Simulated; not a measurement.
**TiO2 (Pbcn): O_i (4-fold void), q = 0**

One charge state (0) of a self-interstitial in TiO2 (Pbcn), run in a cell of 96 host atoms with 1 O put in.

Main program and level: unnamed code; plane-wave PAW DFT, r2SCAN; relaxation and single points of a defect supercell.

## Step 1: The starting structure

The cell holds 97 atoms: 32 Ti and 65 O. Its edges and angles: a = 9.092 Å, b = 11.028 Å, c = 9.789 Å, α = 90.0°, β = 90.0°, γ = 90.0°. It derives from TiO2 (space group Pbcn). Nearest the centre at fractional (0.312, 0.062, 0.378): O97 at 0.00 Å, O23 at 1.72 Å, O31 at 1.72 Å, O9 at 1.73 Å, Ti52 at 1.73 Å, O12 at 2.29 Å, O30 at 2.38 Å, O10 at 2.44 Å.

Known beforehand: the electronic dielectric constant, (8.12, 6.56, 7.66), and the static one, (96.87, 32.60, 88.33), computed on the host (DFPT, PBEsol, on the r2SCAN cell), and a cell off the functional's own equilibrium shifts the ionic part.

The cell's shortest repeat is 9.1 Å.

## Step 2: Relaxation, r2SCAN

Each atom starts 0.05 Å or so off its site in a random direction. Forces are taken at one point at (¼, ¼, ¼).

Contents of q0.relax/input.yaml:

```yaml
crystal:
  lattice:
    - [9.09219236, 0.0, 0.0]
    - [0.0, 11.02767219, 0.0]
    - [0.0, 0.0, 9.78926936]
  atoms:
    - { symbol: Ti, position: [0.25, 0.33790918, 0.375] }
    - { symbol: Ti, position: [0.0, 0.41209082, 0.125] }
    - { symbol: Ti, position: [0.25, 0.16209082, 0.125] }
    - { symbol: Ti, position: [0.0, 0.08790918, 0.375] }
    - { symbol: O, position: [0.36443544, 0.30908056, 0.04041664] }
    - { symbol: O, position: [0.11443544, 0.44091944, 0.45958336] }
    - { symbol: O, position: [0.38556456, 0.44091944, 0.29041664] }
    - { symbol: O, position: [0.13556456, 0.30908056, 0.20958336] }
    - { symbol: O, position: [0.36443544, 0.19091944, 0.29041664] }
    - { symbol: O, position: [0.11443544, 0.05908056, 0.20958336] }
    - { symbol: O, position: [0.38556456, 0.05908056, 0.04041664] }
    - { symbol: O, position: [0.13556456, 0.19091944, 0.45958336] }
[... 2 atom lines left out ...]
    - { symbol: Ti, position: [0.25, 0.16209082, 0.625] }
[... 1 atom line left out ...]
    - { symbol: O, position: [0.36443544, 0.30908056, 0.54041664] }
[... 2 atom lines left out ...]
    - { symbol: O, position: [0.13556456, 0.30908056, 0.70958336] }
    - { symbol: O, position: [0.36443544, 0.19091944, 0.79041664] }
    - { symbol: O, position: [0.11443544, 0.05908056, 0.70958336] }
    - { symbol: O, position: [0.38556456, 0.05908056, 0.54041664] }
    - { symbol: O, position: [0.13556456, 0.19091944, 0.95958336] }
    - { symbol: Ti, position: [0.25, 0.83790918, 0.375] }
    - { symbol: Ti, position: [0.0, 0.91209082, 0.125] }
[... 2 atom lines left out ...]
    - { symbol: O, position: [0.36443544, 0.80908056, 0.04041664] }
    - { symbol: O, position: [0.11443544, 0.94091944, 0.45958336] }
    - { symbol: O, position: [0.38556456, 0.94091944, 0.29041664] }
    - { symbol: O, position: [0.13556456, 0.80908056, 0.20958336] }
    - { symbol: O, position: [0.36443544, 0.69091944, 0.29041664] }
[... 2 atom lines left out ...]
    - { symbol: O, position: [0.13556456, 0.69091944, 0.45958336] }
[... 1 atom line left out ...]
    - { symbol: Ti, position: [0.0, 0.91209082, 0.625] }
[... 2 atom lines left out ...]
    - { symbol: O, position: [0.36443544, 0.80908056, 0.54041664] }
    - { symbol: O, position: [0.11443544, 0.94091944, 0.95958336] }
    - { symbol: O, position: [0.38556456, 0.94091944, 0.79041664] }
    - { symbol: O, position: [0.13556456, 0.80908056, 0.70958336] }
[... 7 atom lines left out ...]
    - { symbol: Ti, position: [0.5, 0.08790918, 0.375] }
[... 3 atom lines left out ...]
    - { symbol: O, position: [0.63556456, 0.30908056, 0.20958336] }
    - { symbol: O, position: [0.86443544, 0.19091944, 0.29041664] }
    - { symbol: O, position: [0.61443544, 0.05908056, 0.20958336] }
[... 1 atom line left out ...]
    - { symbol: O, position: [0.63556456, 0.19091944, 0.45958336] }
[... 9 atom lines left out ...]
    - { symbol: O, position: [0.61443544, 0.05908056, 0.70958336] }
    - { symbol: O, position: [0.88556456, 0.05908056, 0.54041664] }
[... 1 atom line left out ...]
    - { symbol: Ti, position: [0.75, 0.83790918, 0.375] }
    - { symbol: Ti, position: [0.5, 0.91209082, 0.125] }
[... 3 atom lines left out ...]
    - { symbol: O, position: [0.61443544, 0.94091944, 0.45958336] }
    - { symbol: O, position: [0.88556456, 0.94091944, 0.29041664] }
    - { symbol: O, position: [0.63556456, 0.80908056, 0.20958336] }
[... 5 atom lines left out ...]
    - { symbol: Ti, position: [0.5, 0.91209082, 0.625] }
[... 10 atom lines left out ...]
    - { symbol: O, position: [0.312369, 0.062218, 0.378465] }
  host:
    repeats: [2, 2, 2]
    atoms:
      - { symbol: Ti, position: [0.5, 0.67581836, 0.75] }
      - { symbol: Ti, position: [0.0, 0.82418164, 0.25] }
      # ... 10 more atoms of the perfect host
basis:
  ecutwfc: 500
  xc_grid: 2
hamiltonian:
  xc: r2scan
  pseudopotentials: { kind: paw, paw: { folder: soft_1 } }
kpoints:
  mp_grid: { grid: [1, 1, 1], shift: [0.25, 0.25, 0.25] }
scf:
  occupations: { method: fixed }
  max_iter: 100
output:
  forces: true
  charged_corrections:
    epsilon: [8.12, 6.56, 7.66]
    static_epsilon: [96.87, 32.6, 88.33]
    defect_position: [0.312369, 0.062218, 0.378465]
relax:
  f_tol: 0.02
  max_steps: 80
  random_displacement: { amplitude: 0.05, seed: 7153 }
checkpoint:
  write: "../q0.relax.run"
  compress: false
  write_wavefunctions: true
  write_every: 100000
```

Started as:

```
dft run input.yaml --threads 10 --pin off --max-ram 37683MiB --backend cuda --events-out ev --progress --plain --runs-dir out
```

Numbers of over 12 decimals in the logs are rounded to 6 here.

Log:

```text
[... repeated set-up lines and file paths are left out, and long positions are rounded to six places ...]
Engine: dft, x86_64-unknown-linux-gnu
Pseudopotentials: kind: paw
Pseudopotential: Ti, paw, valence charge 12, recommended cutoff 500 eV (meta_gga), soft_1/Ti.paw
Pseudopotential: O, paw, valence charge 6, recommended cutoff 500 eV (meta_gga), soft_1/O.paw
Functional definition: r2SCAN
  parameter k0 = 0.174
  parameter k1 = 0.065
  parameter a1 = 4.9479
  exchange = r2scan_x(k0 = k0, k1 = k1, a1 = a1)
  correlation = r2scan_c
device memory: the entry about to start is reckoned to put 6.1 GiB on a device that reports 78.6 GiB free
GPU FFT provider: cuFFT
GPU libraries: cuBLAS 13.8.2, cuFFT 12.4.0, cuSOLVER 12.3.4
Crystal: 97 atoms, lattice volume = 981.528 Å³
Basis set: ecut = 500 eV, 24899 PW (Γ), exchange–correlation on 144×162×144 points (8 copies of the dense FFT grid, shifted against one another)
Bands: 484, of which v1, the nominal top of the filled ones, is band 387 counted from 1 (386 counted from 0)
Symmetry: 1 space group operations
k-points: 1
Non-local potential: Ti, projectors of the file, l = 0: 3, l = 1: 2, l = 2: 3, l = 3: 1
Non-local potential: O, projectors of the file, l = 0: 2, l = 1: 2, l = 2: 1
PAW form: soft (Blöchl's): semilocal exchange-correlation on the pseudo side does not see the compensation charge
PAW frozen core: Ti, regenerated for the run's functional (the file was generated under x = pbe(κ = 0.804, μ = 0.219515), c = pbe(β = 0.066725))
PAW frozen core: O, regenerated for the run's functional (the file was generated under x = pbe(κ = 0.804, μ = 0.219515), c = pbe(β = 0.066725))
PAW one-centre angular grid: Ti, 590 points (default); XC on 160 Gauss nodes
PAW one-centre angular grid: O, 302 points (default); XC on 160 Gauss nodes
Initial density: superposition of atomic densities (chi_scale 0.1, normalization cell, long waves kept (reshape's long-wave potential 0.22 eV rms))
Initial wavefunctions: pseudopotential atomic-orbital guess
GPU buffer pool allocated for 419904 grid points (all kernels)
GPU transforms: local potential and band sums: pruned to the plane-wave sphere, on 72×81×72
Functional: x = r2scan, c = r2scan; τ floored in thin density (d = 2e-4 eV/Å³)
SCF iter   1: F=—  HF=-117238.833538 eV  |F-HF|=—  |Δ(HF+E_count)|=         —  Δρ=9.04e-2  dr2=1.10e2  dr2_τ=1.14e1  ethr=3.10e-3  ⟨swp⟩=3.0  Hψ=1320  notcnv=0  defer=81
preconditioner: auto → Resta (q_TF=auto, 2.622 Å⁻¹)  ε∞=7.2  [insulator: Δε(μ)=0.020 eV  Ē_g=10.858 eV  n_scr=286 (ndim 8)  ℏωp=27.0 eV  f_vac=0.000  ε∞_Penn≈7.2]
SCF iter   2: F=—  HF=-117237.388206 eV  |F-HF|=—  |Δ(HF+E_count)|=    1.45e0  Δρ=5.86e-2  dr2=2.39e1  dr2_τ=4.78e0  ethr=3.10e-3  ⟨swp⟩=4.0  Hψ=985  notcnv=0  defer=91
SCF iter   3: F=—  HF=-117236.807175 eV  |F-HF|=—  |Δ(HF+E_count)|=   5.81e-1  Δρ=3.31e-2  dr2=7.80e0  dr2_τ=6.68e-1  ethr=3.09e-3  ⟨swp⟩=4.0  Hψ=787  notcnv=0  defer=88
SCF iter   4: F=—  HF=-117237.902023 eV  |F-HF|=—  |Δ(HF+E_count)|=    1.09e0  Δρ=2.86e-2  dr2=6.04e0  dr2_τ=5.81e-1  ethr=1.01e-3  ⟨swp⟩=3.0  Hψ=780  notcnv=0  defer=93
SCF iter   5: F=—  HF=-117237.505827 eV  |F-HF|=—  |Δ(HF+E_count)|=   3.96e-1  Δρ=1.60e-2  dr2=1.59e0  dr2_τ=7.19e-2  ethr=7.81e-4  ⟨swp⟩=3.0  Hψ=658  notcnv=0  defer=95
SCF iter   6: F=—  HF=-117237.409554 eV  |F-HF|=—  |Δ(HF+E_count)|=   9.63e-2  Δρ=1.01e-2  dr2=5.76e-1  dr2_τ=3.62e-2  ethr=2.05e-4  ⟨swp⟩=3.0  Hψ=781  notcnv=0  defer=93
SCF iter   7: F=—  HF=-117237.474977 eV  |F-HF|=—  |Δ(HF+E_count)|=   6.54e-2  Δρ=1.61e-2  dr2=1.28e0  dr2_τ=8.20e-2  ethr=7.44e-5  ⟨swp⟩=4.0  Hψ=658  notcnv=0  defer=95
SCF iter   8: F=—  HF=-117237.433609 eV  |F-HF|=—  |Δ(HF+E_count)|=   4.14e-2  Δρ=1.17e-2  dr2=6.32e-1  dr2_τ=2.22e-2  ethr=7.44e-5  ⟨swp⟩=2.0  Hψ=652  notcnv=0  defer=95
SCF iter   9: F=—  HF=-117237.417416 eV  |F-HF|=—  |Δ(HF+E_count)|=   1.62e-2  Δρ=3.25e-3  dr2=6.40e-2  dr2_τ=3.02e-3  ethr=7.44e-5  ⟨swp⟩=4.0  Hψ=654  notcnv=0  defer=95
SCF iter  10: F=—  HF=-117237.412057 eV  |F-HF|=—  |Δ(HF+E_count)|=   5.36e-3  Δρ=1.24e-2  dr2=6.26e-1  dr2_τ=3.47e-2  ethr=8.26e-6  ⟨swp⟩=3.0  Hψ=785  notcnv=0  defer=95  recentre
SCF iter  11: F=—  HF=-117237.411467 eV  |F-HF|=—  |Δ(HF+E_count)|=   5.90e-4  Δρ=7.64e-3  dr2=2.81e-1  dr2_τ=1.55e-2  ethr=8.26e-6  ⟨swp⟩=2.0  Hψ=657  notcnv=0  defer=95
SCF iter  12: F=—  HF=-117237.416447 eV  |F-HF|=—  |Δ(HF+E_count)|=   4.98e-3  Δρ=7.17e-3  dr2=2.24e-1  dr2_τ=1.78e-2  ethr=8.26e-6  ⟨swp⟩=3.0  Hψ=658  notcnv=0  defer=95
SCF iter  13: F=—  HF=-117237.419568 eV  |F-HF|=—  |Δ(HF+E_count)|=   3.12e-3  Δρ=6.97e-3  dr2=2.17e-1  dr2_τ=6.90e-3  ethr=8.26e-6  ⟨swp⟩=2.0  Hψ=656  notcnv=0  defer=95
SCF iter  14: F=—  HF=-117237.420051 eV  |F-HF|=—  |Δ(HF+E_count)|=   4.84e-4  Δρ=2.35e-3  dr2=2.25e-2  dr2_τ=1.08e-3  ethr=8.26e-6  ⟨swp⟩=2.0  Hψ=397  notcnv=0  defer=91
SCF iter  15: F=—  HF=-117237.423793 eV  |F-HF|=—  |Δ(HF+E_count)|=   3.74e-3  Δρ=6.14e-4  dr2=1.67e-3  dr2_τ=4.77e-5  ethr=2.90e-6  ⟨swp⟩=2.0  Hψ=397  notcnv=0  defer=88
SCF iter  16: F=—  HF=-117237.410792 eV  |F-HF|=—  |Δ(HF+E_count)|=   1.30e-2  Δρ=3.04e-4  dr2=4.46e-4  dr2_τ=2.38e-5  ethr=2.16e-7  ⟨swp⟩=2.0  Hψ=485  notcnv=0  defer=90
SCF iter  17: F=—  HF=-117237.410788 eV  |F-HF|=—  |Δ(HF+E_count)|=   3.69e-6  Δρ=1.04e-4  dr2=4.49e-5  dr2_τ=2.90e-6  ethr=5.76e-8  ⟨swp⟩=2.0  Hψ=588  notcnv=0  defer=90
SCF iter  18: F=-117237.410785 eV  HF=-117237.410788 eV  |F-HF|=3.68e-6  |Δ(HF+E_count)|=   1.31e-7  Δρ=3.48e-5  dr2=6.12e-6  dr2_τ=3.73e-7  ethr=1.29e-9  ⟨swp⟩=2.0  Hψ=1446  notcnv=0
SCF 1 converged in 18 iterations: F = -117237.410785 eV  dr2 = 6.12e-6
  greatest PAW one-centre occupation: 1.001 electrons in one spin orbital (limit 2), on the Ti atom at site 51 (counted from 0), in its partial waves of l = 1
relax step   1: F+E_penalty+E_count = -117237.41078463 eV  Δ(F+E_penalty+E_count) = +0.000e0 eV  max|allowed force component| = 5.788e0 eV/Å  Δτ_max = 0.0000 Å  (18 SCF iters, dr2 threshold 1.00e-5 eV, accepted)
[... the SCF cycles and remarks between the steps are left out from here to the last step ...]
relax step   2: F+E_penalty+E_count = -117241.32828911 eV  Δ(F+E_penalty+E_count) = -3.918e0 eV  max|allowed force component| = 3.841e0 eV/Å  Δτ_max = 0.1770 Å  (8 SCF iters, dr2 threshold 1.00e-4 eV, accepted)
relax step   3: F+E_penalty+E_count = -117242.93170129 eV  Δ(F+E_penalty+E_count) = -1.603e0 eV  max|allowed force component| = 3.315e0 eV/Å  Δτ_max = 0.1995 Å  (7 SCF iters, dr2 threshold 1.00e-4 eV, accepted)
relax step   4: F+E_penalty+E_count = -117244.07742918 eV  Δ(F+E_penalty+E_count) = -1.146e0 eV  max|allowed force component| = 2.515e0 eV/Å  Δτ_max = 0.1955 Å  (7 SCF iters, dr2 threshold 1.00e-4 eV, accepted)
relax step   5: F+E_penalty+E_count = -117244.73632482 eV  Δ(F+E_penalty+E_count) = -6.589e-1 eV  max|allowed force component| = 1.695e0 eV/Å  Δτ_max = 0.1971 Å  (7 SCF iters, dr2 threshold 1.00e-4 eV, accepted)
relax step   6: F+E_penalty+E_count = -117245.20569849 eV  Δ(F+E_penalty+E_count) = -4.694e-1 eV  max|allowed force component| = 6.462e-1 eV/Å  Δτ_max = 0.2000 Å  (6 SCF iters, dr2 threshold 1.00e-4 eV, accepted)
relax step   7: F+E_penalty+E_count = -117245.31735379 eV  Δ(F+E_penalty+E_count) = -1.117e-1 eV  max|allowed force component| = 1.407e0 eV/Å  Δτ_max = 0.1950 Å  (7 SCF iters, dr2 threshold 6.07e-5 eV, accepted)
relax step   8: F+E_penalty+E_count = -117245.36002436 eV  Δ(F+E_penalty+E_count) = -4.267e-2 eV  max|allowed force component| = 8.821e-1 eV/Å  Δτ_max = 0.2000 Å  (7 SCF iters, dr2 threshold 1.00e-4 eV, accepted)
relax step   9: F+E_penalty+E_count = -117245.43861043 eV  Δ(F+E_penalty+E_count) = -7.859e-2 eV  max|allowed force component| = 2.355e-1 eV/Å  Δτ_max = 0.1199 Å  (6 SCF iters, dr2 threshold 1.00e-4 eV, accepted)
relax step  10: F+E_penalty+E_count = -117245.44710530 eV  Δ(F+E_penalty+E_count) = -8.495e-3 eV  max|allowed force component| = 9.842e-2 eV/Å  Δτ_max = 0.0381 Å  (7 SCF iters, dr2 threshold 3.95e-6 eV, accepted)
relax step  11: F+E_penalty+E_count = -117245.45164550 eV  Δ(F+E_penalty+E_count) = -4.540e-3 eV  max|allowed force component| = 4.779e-2 eV/Å  Δτ_max = 0.0175 Å  (7 SCF iters, dr2 threshold 6.90e-7 eV, accepted)
relax step  12: F+E_penalty+E_count = -117245.45212028 eV  Δ(F+E_penalty+E_count) = -4.748e-4 eV  max|allowed force component| = 5.395e-2 eV/Å  Δτ_max = 0.0102 Å  (7 SCF iters, accepted)
relax step  13: F+E_penalty+E_count = -117245.45232799 eV  Δ(F+E_penalty+E_count) = -2.077e-4 eV  max|allowed force component| = 3.106e-2 eV/Å  Δτ_max = 0.0089 Å  (7 SCF iters, dr2 threshold 6.86e-7 eV, accepted)
SCF iter   1: F=—  HF=-117245.439742 eV  |F-HF|=—  |Δ(HF+E_count)|=         —  Δρ=5.88e-4  dr2=1.37e-3  dr2_τ=2.07e-2  ethr=1.90e-6  ⟨swp⟩=5.0  Hψ=1208  notcnv=0  defer=95
SCF iter   2: F=—  HF=-117245.445670 eV  |F-HF|=—  |Δ(HF+E_count)|=   5.93e-3  Δρ=3.20e-4  dr2=4.21e-4  dr2_τ=4.10e-5  ethr=1.76e-7  ⟨swp⟩=2.0  Hψ=903  notcnv=0  defer=75
SCF iter   3: F=—  HF=-117245.445707 eV  |F-HF|=—  |Δ(HF+E_count)|=   3.70e-5  Δρ=1.14e-4  dr2=1.05e-4  dr2_τ=1.44e-5  ethr=5.44e-8  ⟨swp⟩=2.0  Hψ=668  notcnv=0  defer=75
SCF iter   4: F=—  HF=-117245.452491 eV  |F-HF|=—  |Δ(HF+E_count)|=   6.78e-3  Δρ=3.50e-5  dr2=7.10e-6  dr2_τ=1.19e-6  ethr=1.36e-8  ⟨swp⟩=2.0  Hψ=668  notcnv=0  defer=75
SCF iter   5: F=—  HF=-117245.452493 eV  |F-HF|=—  |Δ(HF+E_count)|=   2.46e-6  Δρ=1.76e-5  dr2=1.74e-6  dr2_τ=2.18e-7  ethr=9.18e-10  ⟨swp⟩=2.0  Hψ=668  notcnv=0  defer=75
SCF iter   6: F=—  HF=-117245.452494 eV  |F-HF|=—  |Δ(HF+E_count)|=   9.29e-7  Δρ=9.73e-6  dr2=8.29e-7  dr2_τ=9.03e-8  ethr=2.24e-10  ⟨swp⟩=2.0  Hψ=795  notcnv=0  defer=75
SCF iter   7: F=-117245.452494 eV  HF=-117245.452494 eV  |F-HF|=3.20e-10  |Δ(HF+E_count)|=   1.28e-7  Δρ=2.31e-6  dr2=3.33e-8  dr2_τ=4.03e-9  ethr=1.29e-11  ⟨swp⟩=3.0  Hψ=1736  notcnv=0
SCF 14 converged in 7 iterations: F = -117245.452494 eV  dr2 = 3.33e-8
relax step  14: F+E_penalty+E_count = -117245.45249422 eV  Δ(F+E_penalty+E_count) = -1.662e-4 eV  max|allowed force component| = 1.270e-2 eV/Å  Δτ_max = 0.0083 Å  (7 SCF iters, accepted)
NSCF: frozen V_eff on 1 k-points
the band table was solved once a step of the walk had ended and its energy, with any forces and stress, was formed, with the checks that follow a solve (2188 applications of the Hamiltonian). They found nothing against the state; [...]
iter 1 solved again at ethr=4.48e-12 eV; its pass at ethr=3.10e-3 eV (dr2=3.46e-8 eV) is discarded
SCF iter   1: F=—  HF=-117245.452494 eV  |F-HF|=—  |Δ(HF+E_count)|=         —  Δρ=2.32e-6  dr2=3.33e-8  dr2_τ=4.04e-9  ethr=4.48e-12  ⟨swp⟩=2.0  Hψ=1730  notcnv=0
SCF iter   2: F=-117245.452494 eV  HF=-117245.452494 eV  |F-HF|=1.22e-9  |Δ(HF+E_count)|=   6.66e-9  Δρ=1.29e-6  dr2=1.20e-8  dr2_τ=1.13e-9  ethr=4.31e-12  ⟨swp⟩=3.0  Hψ=1070  notcnv=0
SCF 15 converged in 2 iterations: F = -117245.452494 eV  dr2 = 1.20e-8
NSCF: frozen V_eff on 1 k-points
the band table was solved once a step of the walk had ended and its energy, with any forces and stress, was formed, with the checks that follow a solve (1736 applications of the Hamiltonian). They found nothing against the state; [...]
SCF converged after 2 iterations
Free energy (F): -117245.452494 eV
Harris-Foulkes:  -117245.452494 eV  (|F-HF|=1.22e-9)
Internal energy: -117245.452494 eV  (E = F + TS)
E sigma→0 (E₀):  -117245.452494 eV
Fermi energy:    8.952591 eV
--- Per-component energies (eV) ---
  E_band       = -6779.554452
  E_kinetic    = 19982.103964
  E_local      = -49542.663787  (includes V_loc(G=0)·N_el)
  E_nonlocal   = 5144.883554
  E_hartree    = 18628.369206
  E_xc         = -8263.630407
  E_vxc        = -11873.740059  (∫ρ·V_xc dr)
  E_paw        = -44235.489835  (= ΣΔE_a)
  E_vpaw       = -8505.877453  (= ΣTr[D̂ρ^β])
  E_aug_tail   = 0.016957  (compensation charges beyond the density's cutoff)
  E_vtau       = 758.983116  (kinetic-family band-sum trace: ∫τ·v_τ [+ j·A + Jᵃ·Aᵃ] dr)
  E_ewald      = -58948.855369
  E_core_change = -10.186777  (= ΣΔE_core)
  E_smearing   = -0.000000  (= −TS)
  E_closure    = 0.000000  (closes the sum)
  Σ components = -117245.452494   (vs F -117245.452494, Δ=0.00e0)
--- Forces (eV/Å), atoms counted from 1 ---
  atom   1  Ti     0.00059087     0.00253568     0.01277879
  atom   2  Ti    -0.00348806     0.00098701     0.00371826
  [... 6 atoms left out ...]
  atom   9  O     -0.00327989     0.01116000    -0.00586471
  atom  10  O     -0.00007669     0.00974788    -0.01110128
  [... 1 atom left out ...]
  atom  12  O      0.00126612     0.00123237    -0.00556198
  [... 2 atoms left out ...]
  atom  15  Ti     0.00375627    -0.00219584    -0.00015961
  [... 7 atoms left out ...]
  atom  23  O     -0.00261649     0.00456945    -0.00367310
  [... 1 atom left out ...]
  atom  25  Ti     0.00047750     0.00395360     0.00222058
  [... 4 atoms left out ...]
  atom  30  O     -0.00205472    -0.00241558     0.00615977
  atom  31  O      0.00702478     0.00032380    -0.00113011
  [... 20 atoms left out ...]
  atom  52  Ti    -0.00195578    -0.01140897     0.00586491
  [... 44 atoms left out ...]
  atom  97  O     -0.00371300    -0.00244769     0.00256921
  max |Σ_I F_I| component: 6.22e-3 eV/Å
--- Band table (eV) ---
  k-point 0: bands = ["-49.9633", "-49.9571", "-49.9197", "-49.9166", [... 476 left out ...] "13.7291", "13.7752", "13.9134", "14.2956"]
--- Relaxed structure (14 steps of the walk, 14 accepted, 0 SCFs on fresh bases) ---
  F+E_penalty+E_count = -117245.45249422 eV   max|allowed force component| = 1.270e-2 eV/Å
  atoms:
    - { symbol: Ti, position: [0.246462, 0.349947, 0.381738] }
    - { symbol: Ti, position: [4.321448767930522e-5, 0.410776, 0.127807] }
    [... 6 atoms left out ...]
    - { symbol: O, position: [0.390419, 0.227174, 0.290602] }
    - { symbol: O, position: [0.098355, 0.058749, 0.200465] }
    [... 1 atom left out ...]
    - { symbol: O, position: [0.136531, 0.195304, 0.459266] }
    [... 2 atoms left out ...]
    - { symbol: Ti, position: [0.250797, 0.161558, 0.623659] }
    [... 7 atoms left out ...]
    - { symbol: O, position: [0.388648, 0.057178, 0.547213] }
    [... 1 atom left out ...]
    - { symbol: Ti, position: [0.250789, 0.831375, 0.377572] }
    [... 4 atoms left out ...]
    - { symbol: O, position: [0.116914, 0.942471, 0.457523] }
    - { symbol: O, position: [0.397075, 0.917297, 0.293453] }
    [... 20 atoms left out ...]
    - { symbol: Ti, position: [0.511886, 0.072500, 0.380630] }
    [... 44 atoms left out ...]
    - { symbol: O, position: [0.325765, 0.110133, 0.298534] }
```

Run time: 21 s. Hardware: 1 × NVIDIA H100 80GB HBM3 with 10 threads of AMD EPYC 7R13 (Zen 3), shared host; peak memory 2.1 GiB.

Step by step:

```
step  energy less that of the first step (eV)  largest force component (eV/Å)
   1                                   0.0000                          5.7884
   2                                  -3.9175                          3.8409
   3                                  -5.5209                          3.3148
   4                                  -6.6666                          2.5153
   5                                  -7.3255                          1.6949
   6                                  -7.7949                          0.6462
   7                                  -7.9066                          1.4067
   8                                  -7.9492                          0.8821
   9                                  -8.0278                          0.2355
  10                                  -8.0363                          0.0984
  11                                  -8.0409                          0.0478
  12                                  -8.0413                          0.0540
  13                                  -8.0415                          0.0311
  14                                  -8.0417                          0.0127
```

The atoms that moved most (Å, from the sites as typed, ahead of the random displacement, the mean shift of all atoms taken out):

```
atom      dx      dy      dz  length
 O97   0.122   0.527  -0.784   0.953
  O9   0.237   0.398   0.000   0.463
 O31   0.105  -0.262   0.028   0.284
Ti52   0.109  -0.171   0.053   0.210
 O10  -0.146  -0.005  -0.091   0.172
 Ti1  -0.032   0.131   0.064   0.150
 Ti3   0.054   0.074  -0.046   0.102
  O6  -0.044   0.057   0.060   0.094
```

The largest force component ends at 0.0127 eV/Å, within the tolerance of 0.02 eV/Å. The energy fell by 8.04 eV, counted from the randomly displaced start.

Neighbours of O97 at the end:

```
atom  distance (Å)
  O9         1.420
Ti52         1.919
 Ti3         1.965
 O31         2.224
 O10         2.349
 O12         2.514
 O23         2.568
 O11         2.641
```

Among the atoms that came to bonding distance: O9–O97 1.42 Å (from 1.73).

[end of part 1 of 2]

[Logs are printed without paths, hosts, clocks, repeated set-up lines and the standing remarks that a program may print on its own settings, such as how far it seeks lower states.]

[Hosts, paths, dates, database ids (printed as entryN), source tags and the programs' standing remarks are cut or masked in the printed files.]

[A defect's name tells the site on which it was built; relaxed atoms can leave that site.]

[For some hosts the program warned that the k-mesh of the response run may be too coarse for force constants and the static dielectric constant; such warnings are not shown here.]
